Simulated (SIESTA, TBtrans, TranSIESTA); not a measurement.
# Transport through point contact of two Pt(111) tips, apexes (Pt and Pt) 2.81 Å apart as built, 3 x 3 cell (relaxed at zero bias, lead layers held), part 2 of 4

The experiment to be met: the conductance histogram of clean platinum break junctions at 4.2 K has a large peak at 1.4 to 1.8 G0, from contacts of one atom (Measurement of the conductance of a hydrogen molecule (2002), arXiv cond-mat/0208407). Aim: how much does the transmission of point contact of two Pt(111) tips, apexes (Pt and Pt) 2.81 Å apart as built, 3 x 3 cell (relaxed at zero bias, lead layers held) hang on the level of theory, and what does each level cost? The current runs along the third cell vector; the first and last atoms are layers of the leads.

SIESTA 5.4.2, TBtrans 5.4.2 and TranSIESTA 5.4.2; PBE, numerical atomic orbitals (SZP), PseudoDojo norm-conserving files converted to PSML; other levels are named step by step (the session's first sound run).

So far. Step 2 (Relaxing the channel): The path lists 10 of the run's 17 geometries, picked evenly, with step numbers rebuilt afterwards that can be off by one. From the first geometry to the last the energy changes by -0.492 eV. Step 3 (One principal layer of the lead): SIESTA lists orbital radii in bohr. The longest on the lead's atoms, 6.39 bohr, is 3.38 Å, so two such orbitals overlap up to 6.77 Å; the nearest atoms of layers two apart are 9.31 Å apart.

### Step 4. Self-consistent junction, 0 V, case PBE, SZP, periodic

This step: PBE, numerical atomic orbitals (SZP), PseudoDojo norm-conserving files converted to PSML; periodic run of the junction (SIESTA 5.4.2).

System of this step: point contact of two Pt(111) tips, apexes (Pt and Pt) 2.81 Å apart as built, 3 x 3 cell as built, then relaxed. The cell holds 71 atoms: 71 Pt. Cell: a = 8.422 Å, b = 8.422 Å, c = 25.502 Å, α = 90.0°, β = 90.0°, γ = 60.0°. Regions: left electrode layer, 27 atoms (27 Pt); scattering region, 17 atoms (17 Pt); right electrode layer, 27 atoms (27 Pt). The structure's axis is c.

The junction runs as a periodic cell, and its Hamiltonian is saved for the transmission.

DEV.fdf reads:

```
SystemLabel DEV
NumberOfAtoms 71
NumberOfSpecies 1
%block ChemicalSpeciesLabel
  1 78 Pt
%endblock ChemicalSpeciesLabel
LatticeConstant 1.0 Ang
%block LatticeVectors
  8.421642 0.000000 0.000000
  4.210821 7.293356 0.000000
  0.000000 0.000000 25.501598
%endblock LatticeVectors
AtomicCoordinatesFormat Ang
%block AtomicCoordinatesAndAtomicSpecies
  0.000000 0.000000 1.146040 1
  1.403607 2.431119 1.146040 1
  2.807214 4.862237 1.146040 1
  2.807214 0.000000 1.146040 1
  4.210821 2.431119 1.146040 1
  5.614428 4.862237 1.146040 1
  5.614428 0.000000 1.146040 1
  7.018035 2.431119 1.146040 1
  8.421642 4.862237 1.146040 1
  1.403607 0.810373 3.438121 1
  2.807214 3.241491 3.438121 1
  4.210821 5.672610 3.438121 1
  4.210821 0.810373 3.438121 1
  5.614428 3.241491 3.438121 1
  7.018035 5.672610 3.438121 1
  7.018035 0.810373 3.438121 1
  8.421642 3.241491 3.438121 1
  9.825249 5.672610 3.438121 1
  2.807214 1.620746 5.730201 1
  4.210821 4.051864 5.730201 1
  5.614428 6.482983 5.730201 1
  5.614428 1.620746 5.730201 1
  7.018035 4.051864 5.730201 1
  8.421642 6.482983 5.730201 1
  8.421642 1.620746 5.730201 1
  9.825249 4.051864 5.730201 1
  11.228856 6.482983 5.730201 1
  4.249323 2.453377 7.904067 1
  5.615245 4.813647 7.904956 1
  6.976360 2.456121 7.904955 1
  5.613764 3.241108 10.046715 1
  5.615974 3.242383 13.148321 1
  4.254378 2.456266 15.286431 1
  5.615515 4.810929 15.288891 1
  6.974144 2.457714 15.288891 1
  2.807214 1.620746 17.479316 1
  4.210821 4.051864 17.479316 1
  5.614428 6.482983 17.479316 1
  5.614428 1.620746 17.479316 1
  7.018035 4.051864 17.479316 1
  8.421642 6.482983 17.479316 1
  8.421642 1.620746 17.479316 1
  9.825249 4.051864 17.479316 1
  11.228856 6.482983 17.479316 1
  0.000000 0.000000 19.771396 1
  1.403607 2.431119 19.771396 1
  2.807214 4.862237 19.771396 1
  2.807214 0.000000 19.771396 1
  4.210821 2.431119 19.771396 1
  5.614428 4.862237 19.771396 1
  5.614428 0.000000 19.771396 1
  7.018035 2.431119 19.771396 1
  8.421642 4.862237 19.771396 1
  1.403607 0.810373 22.063477 1
  2.807214 3.241491 22.063477 1
  4.210821 5.672610 22.063477 1
  4.210821 0.810373 22.063477 1
  5.614428 3.241491 22.063477 1
  7.018035 5.672610 22.063477 1
  7.018035 0.810373 22.063477 1
  8.421642 3.241491 22.063477 1
  9.825249 5.672610 22.063477 1
  2.807214 1.620746 24.355557 1
  4.210821 4.051864 24.355557 1
  5.614428 6.482983 24.355557 1
  5.614428 1.620746 24.355557 1
  7.018035 4.051864 24.355557 1
  8.421642 6.482983 24.355557 1
  8.421642 1.620746 24.355557 1
  9.825249 4.051864 24.355557 1
  11.228856 6.482983 24.355557 1
%endblock AtomicCoordinatesAndAtomicSpecies
XC.Functional GGA
XC.Authors PBE
PAO.BasisSize SZP
PAO.EnergyShift 0.01 Ry
PAO.SplitNorm 0.15
Mesh.Cutoff 300 Ry
ElectronicTemperature 300 K
Spin non-polarized
MaxSCFIterations 200
SCF.MustConverge true
SCF.DM.Tolerance 0.0001
SCF.H.Tolerance 0.001 eV
SCF.Mixer.Method Pulay
SCF.Mixer.Weight 0.05
SCF.Mixer.History 10
WriteMullikenPop 1
%block kgrid.MonkhorstPack
  4 0 0 0.0
  0 4 0 0.0
  0 0 2 0.0
%endblock kgrid.MonkhorstPack
%block TS.Elecs
  Left
  Right
%endblock TS.Elecs
%block TS.Elec.Left
  HS ELEC.TSHS
  chemical-potential Left
  semi-inf-direction -A3
  electrode-position 1
  bulk false
  Eta 0.0001 eV
  Out-of-core true
  tbt.Out-of-core false
%endblock TS.Elec.Left
%block TS.Elec.Right
  HS ELEC.TSHS
  chemical-potential Right
  semi-inf-direction +A3
  electrode-position end -1
  bulk false
  Eta 0.0001 eV
  Out-of-core true
  tbt.Out-of-core false
%endblock TS.Elec.Right
%block TS.ChemPots
  Left
  Right
%endblock TS.ChemPots
%block TS.ChemPot.Left
  mu V/2
  contour.eq
    begin
      C-Left
      T-Left
    end
%endblock TS.ChemPot.Left
%block TS.Contour.C-Left
  part circle
  from -120.0 eV + V/2 to -10 kT + V/2
  points 40
  method g-legendre
%endblock TS.Contour.C-Left
%block TS.Contour.T-Left
  part tail
  from prev to inf
  points 10
  method g-fermi
%endblock TS.Contour.T-Left
%block TS.ChemPot.Right
  mu -V/2
  contour.eq
    begin
      C-Right
      T-Right
    end
%endblock TS.ChemPot.Right
%block TS.Contour.C-Right
  part circle
  from -120.0 eV - V/2 to -10 kT - V/2
  points 40
  method g-legendre
%endblock TS.Contour.C-Right
%block TS.Contour.T-Right
  part tail
  from prev to inf
  points 10
  method g-fermi
%endblock TS.Contour.T-Right
TS.Elecs.Neglect.Principal true
TS.Contours.Eq.Pole 2.5 eV
%block TS.Contours.nEq
  neq
%endblock TS.Contours.nEq
%block TS.Contour.nEq.neq
  part line
  from -|V|/2 - 5 kT to |V|/2 + 5 kT
  delta 0.02 eV
  method mid-rule
%endblock TS.Contour.nEq.neq
SaveElectrostaticPotential true
DM.UseSaveDM true
SolutionMethod diagon
TS.HS.Save true
```

Command:

```
> OMP_NUM_THREADS=1 mpirun -n 8 siesta DEV.fdf > periodic.scf0.out
```

The log of the run:

```text
[set-up: chosen lines alone; mixer, timer, moment and ruler lines and repeats of a warning are left out throughout]
                           *  WELCOME TO SIESTA  *
reinit: Reading from file DEV.fdf
reinit: System Label: DEV
Semicore shell(s) with  8 electrons included in the valence for Pt
# WARNING: This information might be incomplete!
siesta: System type = bulk
initatomlists: Number of atoms, orbitals, and projectors:     71   923  2272
redata: Spin configuration                          = none
redata: Mesh Cutoff                                 =   300.0000 Ry
redata: Max. number of SCF Iter                     =      200
Total number of electrons:  1278.000000
siesta: k-grid: Number of k-points = 23
Attempting to read DM from file... Failed...
InitMesh: MESH = 80 x 80 x 270 = 1728000
InitMesh: Mesh cutoff (required, used) =   300.000   309.810 Ry
[...]
iscf     Eharris(eV)        E_KS(eV)     FreeEng(eV)     dDmax    Ef(eV) dHmax(eV)
   scf:    1  -249239.155280  -251191.004106  -251191.261465  0.683095  0.278201 89.677694
   scf:    2  -203407.529490  -238118.652139  -238118.772876  1.790565 -0.221018380.921822
   scf:    3  -251742.467153  -252045.097532  -252045.394595  1.728855 -0.378306 19.872860
   scf:    4  -251933.412855  -251994.178536  -251994.463705  0.037232 -0.320620 25.114952
   scf:    5  -251503.115398  -251916.203480  -251916.505747  0.270159 -0.935037 45.609980
   scf:    6  -251925.810858  -252064.810833  -252065.137697  0.376687 -1.379679 22.137158
   scf:    7  -251479.606556  -251876.113760  -251876.417350  0.437958 -1.890362 56.812827
   scf:    8  -252249.187706  -252105.107961  -252105.448280  0.129171 -2.041916 28.828956
   scf:    9  -251042.660333  -251890.780290  -251891.085747  0.303814 -2.464918 50.697170
   scf:   10  -252269.530544  -252151.585193  -252151.906684  0.307228 -2.742539 17.305436
   scf:   11  -252180.642330  -252184.989473  -252185.340366  0.074615 -2.822956  2.953757
   scf:   12  -252186.188553  -252186.594654  -252186.947464  0.054967 -2.887615  2.206976
   scf:   13  -252187.904477  -252187.628272  -252187.980498  0.031351 -2.931013  1.445656
   scf:   14  -252188.290396  -252188.187507  -252188.538969  0.036898 -2.938238  0.879721
   scf:   15  -252187.921869  -252188.245007  -252188.597944  0.013360 -2.974295  1.309558
   scf:   16  -252188.306732  -252188.400487  -252188.756027  0.005020 -2.976048  0.318713
   scf:   17  -252188.409621  -252188.410674  -252188.765850  0.001612 -2.975189  0.111029
   scf:   18  -252188.412219  -252188.411625  -252188.767010  0.000626 -2.974292  0.078483
   scf:   19  -252188.412463  -252188.412221  -252188.768075  0.000868 -2.975036  0.041471
   scf:   20  -252188.412873  -252188.412753  -252188.769077  0.001137 -2.975366  0.055404
   scf:   21  -252188.412828  -252188.412853  -252188.769512  0.000649 -2.975008  0.022687
   scf:   22  -252188.412681  -252188.412793  -252188.769618  0.000327 -2.975070  0.016571
   scf:   23  -252188.412741  -252188.412777  -252188.769734  0.000240 -2.974397  0.007928
   scf:   24  -252188.412705  -252188.412747  -252188.769805  0.000182 -2.973686  0.009389
   scf:   25  -252188.412684  -252188.412717  -252188.769835  0.000102 -2.973413  0.007871
   scf:   26  -252188.412622  -252188.412671  -252188.769862  0.000145 -2.973413  0.006039
   scf:   27  -252188.412523  -252188.412599  -252188.769880  0.000154 -2.973712  0.002713
   scf:   28  -252188.412560  -252188.412580  -252188.769883  0.000062 -2.973797  0.001795
   scf:   29  -252188.412568  -252188.412574  -252188.769884  0.000024 -2.973841  0.001466
   scf:   30  -252188.412573  -252188.412573  -252188.769884  0.000021 -2.973895  0.000672
SCF Convergence by DM+H criterion
max |DM_out - DM_in|         :     0.0000205817
max |H_out - H_in|      (eV) :     0.0006717579
SCF cycle converged after 30 iterations
[...]
siesta: E_KS(eV) =          -252188.4126
[...]
Max    0.992778    constrained
[...]
siesta: Final energy (eV):
siesta:  Band Struct. =  -42406.159888
siesta:       Kinetic =   71768.037781
siesta:       Hartree =  424805.931463
siesta:         Edftu =       0.000000
siesta:       Eso     =       0.000000
siesta:    Ext. field =       0.000000
siesta:         Exch. =  -43058.858485
siesta:         Corr. =   -2772.559511
siesta:     Bulk bias =       0.000000
siesta:   Exch.-corr. =  -45831.417996
siesta:  Ion-electron = -930959.780072
siesta:       Ion-ion =  228028.816252
siesta:       Ekinion =       0.000000
siesta: D3 dispersion =       0.000000
siesta:         Total = -252188.412573
siesta:         Fermi =      -2.973895
[...]
WARNING: BASIS_ENTHALPY and BASIS_HARRIS_ENTHALPY files are deprecated. They will be removed in future releases.
[...]
dhscf: Vacuum level (max, mean) =    1.962335    1.741941 eV
[...]
Job completed
Job completed
```

Wall time 8.8 min (8 MPI ranks of Arm Neoverse V1, shared host); peak memory 2 GiB.

Numbers from this step:

```
free energy  : -252188.7699 eV
Fermi energy : -2.974 eV
orbitals     : 923
```

This run is periodic; the leads' self-energies come in only at the next step. The largest force on an atom between the electrode layers is 0.83 eV/Å; atoms there that the relaxation held count too.

### Step 5. Transmission at zero bias, case PBE, SZP, periodic

This step: PBE, numerical atomic orbitals (SZP), PseudoDojo norm-conserving files converted to PSML; Hamiltonian of the periodic cell between leads' self-energies (TBtrans 5.4.2).

T(E) comes from the Green function of the saved Hamiltonian with both leads attached, energy by energy.

TBT.fdf reads:

```
TS.Voltage 0 eV
TBT.HS DEV.TSHS
%block TBT.k
  4 0 0 0.0
  0 4 0 0.0
  0 0 1 0.0
%endblock TBT.k
%block TBT.Contour.line
  from -1.02 eV to 1.02 eV
  delta 0.04 eV
  method mid-rule
%endblock TBT.Contour.line
TBT.T.Bulk true
TBT.DOS.Gf true
TBT.T.Eig 5
TBT.Elecs.Eta 0.0001 eV
%include DEV.fdf
```

Command:

```
> OMP_NUM_THREADS=1 mpirun -n 8 tbtrans TBT.fdf > periodic.tbt0.out
```

The log of the run:

```text
[set-up: chosen lines alone; mixer, timer, moment and ruler lines and repeats of a warning are left out throughout]
                           *  WELCOME TO TBtrans  *
reinit: Reading from file TBT.fdf
reinit: System Label: DEV
tbt: Number of transport k-points = 10
tbt: Electronic temperature (reference)             =  300.0000 K
tbt: No applied bias
tbt:           >> Electrodes <<
tbt: >> Left
tbt:   Chemical shift                               =    0.000000 eV
tbt:   Electronic temperature                       =  300.000000 K
tbt:   Electrode self-energy imaginary Eta          =  0.1000E-03 eV
tbt: >> Right
tbt:   Chemical shift                               =    0.000000 eV
tbt:   Electronic temperature                       =  300.000000 K
tbt:   Electrode self-energy imaginary Eta          =  0.1000E-03 eV
ts:              >> TBtrans contour <<
 Left principal cell is perfect!
 Right principal cell is perfect!
Region (17): [A]-device
  [ 28 -- 44 ]
  [ 1 -- 27 ]
  [ 28 -- 31 ]
  [ 45 -- 71 ]
  [ 33 -- 44 ]
Region (3): [TRI] device region
tbt: [memory] sum of electrode and sparse: 31.201 MB
tbt: Estimated file size of DEV.TBT.nc: 1.822 MB
[...]
Currents (ensure entire Fermi function window):
Left -> Right, V [V] / I [A]:  0.00000     V /  0.00000     A
Left -> Right, V [V] / P [W]:  0.00000     V /  0.00000     W
```

Run time: 5.1 min. Hardware: 8 MPI ranks; peak memory 0.82 GiB.

Numbers from this step:

```yaml
transmission_at_the_fermi_level: 2.165
open_channels_of_the_lead: 16.23
conductance: 2.253 G₀
```

One spin. The transmission by energy, zero at the Fermi level:

```
energy (eV)  transmission
     -1.000          1.16
     -0.960          1.20
     -0.880          1.25
     -0.840          1.42
     -0.800          1.52
     -0.720          1.91
     -0.680          1.59
     -0.640          1.32
     -0.560          1.11
     -0.520          1.02
     -0.440          1.04
     -0.400          1.09
     -0.360          1.16
     -0.280          1.67
     -0.240          1.84
     -0.200          2.04
     -0.120          2.49
     -0.080          2.55
     -0.040          2.42
      0.000          2.17
      0.040          2.22
      0.080          2.16
      0.120          1.62
      0.200          1.22
      0.240          1.12
      0.280          1.06
      0.360          1.02
      0.400          1.01
      0.440         0.998
      0.520         0.984
      0.560         0.993
      0.640          1.00
      0.680          1.00
      0.720         0.994
      0.800         0.987
      0.840         0.983
      0.880         0.982
      0.960         0.983
      1.000         0.986
```

At the mean Fermi level; k in fractions of b1, b2. Transmission by k:

```
   k1         k2  weight      t
-0.25   2.19e-17   0.125  2.731
    0          0  0.0625  2.506
  0.5  -4.38e-17  0.0625  2.013
-0.25       0.25   0.125  1.622
    0       0.25   0.125  2.731
 0.25       0.25   0.125  2.723
  0.5       0.25   0.125  1.623
-0.25        0.5   0.125  1.623
    0        0.5  0.0625  2.013
  0.5        0.5  0.0625  2.007
```

One spin. The open channels of the lead by energy, zero at the Fermi level:

```
energy (eV)  open channels of the lead
     -1.000                       16.9
     -0.920                       16.5
     -0.880                       15.7
     -0.800                       14.6
     -0.720                       13.9
     -0.640                       13.9
     -0.600                       14.6
     -0.520                       13.9
     -0.440                       16.9
     -0.360                       16.5
     -0.320                       17.2
     -0.240                       17.6
     -0.160                       18.7
     -0.120                       18.7
     -0.040                       16.6
      0.000                       16.2
      0.040                       13.2
      0.120                       11.8
      0.160                       11.1
      0.240                       9.18
      0.320                       7.31
      0.360                       7.31
      0.440                       6.19
      0.520                       7.67
      0.600                       6.93
      0.640                       6.19
      0.720                       6.19
      0.800                       5.81
      0.880                       5.81
      0.920                       5.81
      1.000                       5.81
```

The eigenchannel transmission by energy, zero at the Fermi level:

```
energy (eV)  channel 1  channel 2  channel 3  channel 4  channel 5
     -1.000      0.765      0.244     0.0884     0.0565    0.00431
     -0.920      0.716      0.350      0.146     0.0303    0.00412
     -0.840      0.707      0.383      0.292     0.0241    0.00580
     -0.760      0.753      0.638      0.389    0.00969    0.00478
     -0.680      0.893      0.423      0.260    0.00910    0.00308
     -0.600      0.891      0.201     0.0985    0.00602    0.00195
     -0.520      0.827      0.127     0.0562    0.00421    0.00130
     -0.440      0.766      0.192     0.0808    0.00310    0.00111
     -0.360      0.792      0.240      0.124    0.00269     6.6e-4
     -0.280      0.869      0.507      0.287    0.00209     7.2e-4
     -0.200      0.860      0.657      0.522    0.00174     7.3e-4
     -0.120      0.937      0.826      0.721    0.00157     6.7e-4
     -0.040      0.988      0.867      0.559    0.00179     9.3e-4
      0.000      0.977      0.716      0.469    0.00234    0.00112
      0.040      0.959      0.733      0.521    0.00228     8.8e-4
      0.120      0.986      0.419      0.214     8.4e-4     3.0e-4
      0.200      0.940      0.183     0.0941     2.7e-4     8.5e-5
      0.280      0.947     0.0852     0.0272     7.6e-5     2.1e-5
      0.360      0.948     0.0517     0.0177     3.4e-5     9.4e-6
      0.440      0.953     0.0312     0.0144     1.6e-5     1.9e-6
      0.520      0.936     0.0318     0.0156     2.4e-5     1.3e-6
      0.600      0.936     0.0315     0.0180     2.3e-5     7.7e-7
      0.680      0.956     0.0291     0.0157     2.3e-5     6.4e-7
      0.760      0.946     0.0290     0.0157     2.1e-5     4.4e-7
      0.840      0.941     0.0261     0.0161     1.9e-5     4.1e-7
      0.920      0.940     0.0252     0.0169     2.0e-5     4.0e-7
      1.000      0.942     0.0256     0.0180     2.0e-5     3.9e-7
```

The conductance is 2.25 G0. The largest eigenchannels at the Fermi level pass 0.98, 0.72 and 0.47 (means over the transverse mesh). By hand: With G0 = 2e²/h = 77.48 µS, G = 2.25 × 77.48 µS = 175 µS, a resistance of 5.73 kΩ a cell.

### Step 6. The junction at zero bias, case basis SZ

This step: PBE, numerical atomic orbitals (SZ), PseudoDojo norm-conserving files converted to PSML; periodic run of the junction (SIESTA 5.4.2).

Changed here: basis SZ. A smaller basis is cheaper as a rule and a larger one more complete; the conductance shows what that is worth. The electrode was run again at this level first.

Changes to DEV.fdf since step 4:

```diff
@@ -88,3 +88,3 @@
 XC.Authors PBE
-PAO.BasisSize SZP
+PAO.BasisSize SZ
 PAO.EnergyShift 0.01 Ry
```

Command:

```
> OMP_NUM_THREADS=1 mpirun -n 8 siesta DEV.fdf > sz.scf0.out
```

The log of the run:

```text
[...]
initatomlists: Number of atoms, orbitals, and projectors:     71   710  2272
siesta: k-grid: Number of k-points = 23
Attempting to read DM from file... Failed...
InitMesh: MESH = 80 x 80 x 270 = 1728000
[...]
iscf     Eharris(eV)        E_KS(eV)     FreeEng(eV)     dDmax    Ef(eV) dHmax(eV)
[...]
scf:   28  -251949.097916  -251949.097924  -251949.425689  0.000060 -0.346461  0.002028
   scf:   29  -251949.097867  -251949.097896  -251949.425692  0.000133 -0.346217  0.001972
   scf:   30  -251949.097836  -251949.097866  -251949.425693  0.000106 -0.346213  0.001342
   scf:   31  -251949.097863  -251949.097864  -251949.425693  0.000021 -0.346105  0.000404
[...]
SCF Convergence by DM+H criterion
max |DM_out - DM_in|         :     0.0000205549
max |H_out - H_in|      (eV) :     0.0004038098
SCF cycle converged after 31 iterations
siesta:         Total = -251949.097864
siesta:         Fermi =      -0.346105
dhscf: Vacuum level (max, mean) =    1.061349    0.996133 eV
Job completed
```

Run time: 5.1 min. Hardware: 8 MPI ranks; peak memory 1.7 GiB.

[end of part 2 of 4]

[Logs are printed without paths, hosts, clocks, repeated set-up lines and the standing remarks that a program may print on its own settings, such as how far it seeks lower states.]

[Hosts, paths, dates, database ids (printed as entryN), source tags and the programs' standing remarks are cut or masked in the printed files.]

[The hand estimate by Mott's formula is printed only where it lies within 25 % of the full integral.]
